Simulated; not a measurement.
## Ti (P6_3/mmc, 2 atoms in the cell): free strain along c against strain, fitted and tested on a withheld row

System: Ti (P6_3/mmc, 2 atoms in the cell), 2 Ti in the cell. From the study “Ti (P6_3/mmc, 2 atoms in the cell): modes against biaxial strain in the (0001) plane, that of a and b”.

Method: DFT PBEsol, scalar-relativistic, plane waves, PAW; PAW set soft_1. Settings shared by all rows: cutoff 420 eV. The PAW files were made for PBE; the program adapts parts of them to the functional of the run, but their partial waves stay those of PBE, an approximation that was not tested in this session. Only the zone centre was solved, so an instability at another wavevector cannot show here.

Stress is positive in compression; energies are extrapolated to zero smearing, and E0 is that at rest; the edges not held and the atoms are relaxed in each cell; all runs use 18×18×12 k points and Methfessel-Paxton smearing of 0.2 eV.

Computed values, one withheld:

```
strain (%)  free strain along c (%)
        -4                    3.715
        -3                    2.674
        -2                    1.710
        -1                        ?
         0                    0.000
         1                   -0.802
         2                   -1.580
         3                   -2.362
         4                   -3.174
```

**Question.** Fit the rows given and predict the free strain along c at strain = -1 %.

**Law.** A free edge answers a strain in proportion at first, so a cubic holds the ratio and its change. In symbols, y = c0 + c1 x + c2 x² + c3 x³, both in %, with free strain along c in %.

**Fit.** Least squares on 8 rows gives c0 = -0.0020152, c1 = -0.81072, c2 = 0.017135 and c3 = -0.0031524.

```
strain (%)  computed      fit  computed − fit
        -4     3.715   3.7168         -0.0018
        -3     2.674   2.6695          0.0045
        -2     1.710   1.7132         -0.0032
         0     0.000  -0.0020          0.0020
         1    -0.802  -0.7988         -0.0032
         2    -1.580  -1.5801          0.0001
         3    -2.362  -2.3651          0.0031
         4    -3.174  -3.1725         -0.0015
```

At zero strain the ratio is −c1 = 0.811, the biaxial relaxation ratio of this plane.

**Prediction.** At strain = -1 % the law predicts 0.8290 %. The computed value is 0.823 %, 0.0060 below the prediction (0.7 % of it). The row lies between fitted rows, so this is an interpolation. The miss is 2.2 times the rms residual of the fit, 0.0027.

Wall times in the study that this comes from, which may hold more runs than are used here (PBEsol, Ti, 2 atoms, cutoff 420 eV), all on 4 threads of Arm Neoverse V2, shared host:

| run | k-mesh | runs | wall time |
| --- | --- | --- | --- |
| cell relaxation | 18×18×10 | 1 | 8.6 s |
| cell relaxation | 18×18×12 | 9 | 5.4 to 8.6 s each |
| DFPT phonons | 18×18×12 | 9 | 20 to 23 s each |

[Logs are printed without paths, hosts, clocks, repeated set-up lines and the standing remarks that a program may print on its own settings, such as how far it seeks lower states.]

[Hosts, paths, dates, database ids (printed as entryN), source tags and the programs' standing remarks are cut or masked in the printed files.]
